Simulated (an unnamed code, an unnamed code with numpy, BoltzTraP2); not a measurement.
## SrO: |S| of holes against n = N_ionised, fitted and tested on a withheld row

System: SrO, 2 Sr and 2 O in the cell, space group P6_3/mmc. Cell as run: a = 3.478, b = 3.478, c = 6.086 Å, angles 90.0, 90.0, 120.0°, 4 atoms. From the study “SrO: polar coupling, polarons and model mobilities”.

Method: DFT LDA, scalar-relativistic, plane waves, PAW (unnamed code). Settings shared by all rows: cutoff 420 eV. The relaxation-time mobilities include in-scattering, computed again from the inputs after a first pass without it. The continuum model cannot tell whether a carrier traps itself on a few atoms, as holes do in many halides and oxides. Two models stand side by side: the polaron model dresses the carrier and counts polar modes alone, while the relaxation-time model keeps the bare mass and adds acoustic and impurity scattering, so their mobilities need not agree. Hellwarth's formula also reads low where kT is well under the phonon energy, by about 3kT/2ħω. These are closed-form models on parabolic, isotropic bands, good for trends.

Parabolic valleys; elastic rates added, polar scattering with in-scattering (Rode's ladder).

The table, with one value held back:

| n = N_ionised (cm⁻³) | \|S\| of holes (μV/K) |
| --- | --- |
| 1.000e15 | 1047 |
| 1.000e16 | ? |
| 1.000e17 | 651 |
| 1.000e18 | 457 |
| 1.000e19 | 267 |
| 1.000e20 | 110 |

What |S| of holes should the row at n = N_ionised = 1.000e16 cm⁻³ hold? Fit a suitable law to the other rows.

**Law.** For a non-degenerate semiconductor the Seebeck coefficient moves by (k/e) ln 10 = 198 μV/K for each decade of carriers, a straight line in log10 n. Only rows with |S| over 200 μV/K (a picked bound, near the onset of degeneracy) and past any maximum of |S| are used. In symbols, S = c0 + c1 log10 n, with |S| of holes in μV/K.

**Fit.** Least squares on 4 rows: the means are 17.25 for log10 n and 605.5 for the value; the sums about the means are Sxx = 8.75 and Sxy = -1708.5. So c1 = Sxy/Sxx = -195.26 and c0 = 605.5 − c1 × 17.25 = 3973.69.

| n = N_ionised (cm⁻³) | log10 n | computed | fit | computed − fit |
| --- | --- | --- | --- | --- |
| 1.000e15 | 15 | 1047 | 1044.8 | 2.2 |
| 1.000e17 | 17 | 651 | 654.3 | -3.3 |
| 1.000e18 | 18 | 457 | 459.0 | -2.0 |
| 1.000e19 | 19 | 267 | 263.8 | 3.2 |

The slope is -195 μV/K a decade, 98 % of the non-degenerate 198.

**Prediction.** At n = N_ionised = 1.000e16 cm⁻³, log10 n = 16, so the law predicts 849.5 μV/K. The computed value is 849 μV/K, within one unit of its last digit of the prediction. The row lies between fitted rows, so this is an interpolation. The miss is of the size of the rounding of the printed values.

Wall times in the study that this comes from, which may hold more runs than are used here (LDA, SrO, 4 atoms), all on 2 threads of Arm Neoverse V2, shared host:

| program | run | k-mesh | cutoff | dense mesh | runs | wall time |
| --- | --- | --- | --- | --- | --- | --- |
| unnamed code | SCF | 6×6×4 | 420 eV | – | 2 | 0.88 to 0.95 s each |
| unnamed code | cell relaxation | 9×9×4 | 420 eV | – | 2 | 5.1 to 14 s each |
| unnamed code | SCF, dense-mesh levels and bands, from a saved state | 9×9×4 | 420 eV | 24×24×10 | 1 | 13 s |
| unnamed code | SCF and states at listed k-points, from a saved state | 9×9×4 | 420 eV | – | 1 | 8.3 s |
| BoltzTraP2 | BoltzTraP2 interpolation and integration | – | – | 24×24×10 | 1 | 4.9 s |
| unnamed code | SCF and states at listed k-points | 6×6×4 | 420 eV | – | 4 | 1.3 to 1.4 s each |
| unnamed code | relaxation of atoms and states at listed k-points | 6×6×4 | 420 eV | – | 2 | 3.7 s each |
| unnamed code | DFPT phonons | 9×9×4 | 420 eV | – | 1 | 67 s |

[Hosts, paths, dates, database ids (printed as entryN), source tags and the programs' standing remarks are cut or masked in the printed files.]
